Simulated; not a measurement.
# R-3 (COD entry) BaTiB2O6, displaced supercell (120 atoms) under strain: runs compared

Aim: relax R-3 (COD entry) BaTiB2O6, displaced supercell (120 atoms), then change its volume and shape to read moduli from the stress.

Computed with an electronic-structure code: Kohn-Sham DFT, PBE, PAW (set soft_2), plane waves.

## (1) The cell as built

The cell holds 120 atoms: 12 Ba, 12 Ti, 24 B and 72 O. Cell: a = 10.041 Å, b = 10.085 Å, c = 16.384 Å, α = 90.0°, β = 90.0°, γ = 120.4°. It derives from BaTiB2O6 (R-3, COD entry), repeated 2×2×1. R-3 (COD entry) BaTiB2O6 (cell 5.021, 5.021, 16.38, 90, 90, 120), 2 x 2 x 1 conventional cells, xy shear strain -1 %; every coordinate displaced by a Gaussian of 0.03 Å.

What the set-up can't give: Only the Γ point is sampled. No spin–orbit coupling is included, so levels derived from the heavy atoms are approximate.

## (2) The reference run

The reference is a single point at the end of the relaxation.

Every strained cell starts from the geometry of this run, and its atoms are relaxed with the cell held.

Its input, with most atom lines left out:

```yaml
crystal:
  lattice:
    - [10.0837, -0.00019, 0.00039]
    - [-5.04202, 8.7328, 0.00014]
    - [0.00064, 0.00064, 16.95211]
  atoms:
    - { symbol: Ba, position: [0.99976, 0.99998, 0.9998] }
    - { symbol: Ba, position: [0.33318, 0.1667, 0.33314] }
    - { symbol: Ba, position: [0.16648, 0.33333, 0.66649] }
    - { symbol: Ti, position: [0.16646, 0.33333, 0.16648] }
    - { symbol: Ti, position: [0.49986, 2.0e-05, 0.4998] }
    - { symbol: Ti, position: [0.33315, 0.16668, 0.83314] }
    - { symbol: B, position: [0.9998, 0.99998, 0.23175] }
    [... atom lines 8 to 120 left out ...]
kpoints:
  mp_grid: { grid: [1, 1, 1] }
hamiltonian:
  xc: pbe
scf:
  occupations: { method: fermi_dirac, width: 0.025 }
output:
  forces: true
  stress: true
  populations: intrinsic
  dos:
    method: { smearing: { sigma: 0.15 } }
    de: 0.1
    projected: { site_lists: { B: [B], Ba: [Ba], O: [O], Ti: [Ti] } }
  eigenvalues: true
  write_density: true
  write_potential: true
  volumetric_format: npy
```

| Property | Result |
| --- | --- |
| free energy per atom | -1217.8861 eV/atom |
| r.m.s. force component | 0.00133 eV/Å |
| pressure | 0.007038 GPa |

Filled and empty levels are parted by 2.55 eV at Γ alone; the mesh holds the band edges only if they fold onto it, so the gap at this level can be narrower or closed.

## (3) The runs

Each row is one run, on 4 threads of AMD EPYC 9R45, shared host. The free energy is the program's total, comparable only between runs with the same functional, potentials and atoms.

```csv
run,atoms,outcome,"ionic steps, all passes",free energy (eV),time,host memory (GiB)
Single point at the start,120,converged,-,-146140.651,7.2 s,2.3
Cell and atoms relaxed,120,converged,12,-146146.336,87 s,2.4
Single point at the relaxed geometry,120,converged,-,-146146.336,13 s,2.4
Volume -3 %,120,converged,4,-146145.862,28 s,2.4
Volume +3 %,120,converged,4,-146145.914,33 s,2.5
Volume -6 %,120,converged,4,-146144.261,29 s,2.4
Volume +6 %,120,converged,4,-146144.705,35 s,2.6
Volume -10 %,120,converged,23,-146140.429,2.7 min,2.4
Stretched by 1 % along x,120,converged,3,-146146.225,24 s,2.5
Compressed by 1 % along x,120,converged,3,-146146.239,24 s,2.4
Sheared by 2 % in xy,120,converged,3,-146146.182,24 s,2.5
```

In some runs the program notes that the SCF threshold is loose for the stress.

## (4) Pressure against volume

Atoms are relaxed at each volume, in the scaled cell.

```csv
volume change (%),volume (Å³/atom),energy change (meV/atom),pressure (GPa),largest move on relaxing (Å),bonds,gap (eV)
-10,11.196,49.22,12.57,0.60,-,2.94
-6,11.693,17.29,7.98,0.04,-,2.82
-3,12.067,3.95,3.58,0.02,-,2.70
+0,12.440,0.00,0.01,-,-,2.55
+3,12.813,3.52,-3.05,0.02,-,2.42
+6,13.186,13.59,-5.61,0.05,-,2.27
```

## (5) Uniaxial strain and shear

Stress (GPa, compression positive) less that of the relaxed cell, atoms relaxed:

```csv
strain,xx,yy,zz,xy,energy change (meV/atom)
stretched by 1 % along x,-2.422,-0.633,-0.693,-0.003,0.92
compressed by 1 % along x,2.579,0.745,0.712,-0.004,0.80
sheared by 2 % in xy,0.021,0.015,0.040,-1.786,1.28
```

## (6) Findings

The bulk modulus, from the slope of pressure against ln V over the three points nearest the relaxed volume, is 111 GPa; between neighbouring points the slope runs 106, 140, 117, 103 and 89 GPa from the smallest volume up, without a steady fall, so no pressure derivative is given. At -10 % some atom moved by over 0.5 Å on relaxing, so that point may sit in another local minimum. The gap goes from 2.94 eV at the smallest volume to 2.27 eV at the largest, -4.2 eV per unit of ln V by a straight line, on the run's k-points. In the Cartesian axes of the cell, finite differences give C11 = 250, C12 = 68.9, C13 = 70.2 and C66 = 89.3 GPa (the shear of 2 % is the engineering strain, εxy = 0.01). The mean of C11, C12 and C13, which equals the bulk modulus in a cubic or isotropic solid, is 130 GPa: it lies 17 % over the bulk modulus from the volumes.

**Limits.** Strains are finite and relaxations stop at the force tolerance of the input, which can leave moduli too stiff; they are those of a static cell at zero temperature. Volumes are changed with the cell's shape held, so in an anisotropic solid the modulus lies over the one under free hydrostatic load. The program notes that the SCF threshold of the relaxations is loose for the stress.

The DFT runs together took 7.8 min of wall time.

[Logs are printed without paths, hosts, clocks, repeated set-up lines and the standing remarks that a program may print on its own settings, such as how far it seeks lower states.]

[Hosts, paths, dates, database ids (printed as entryN), source tags and the programs' standing remarks are cut or masked in the printed files.]
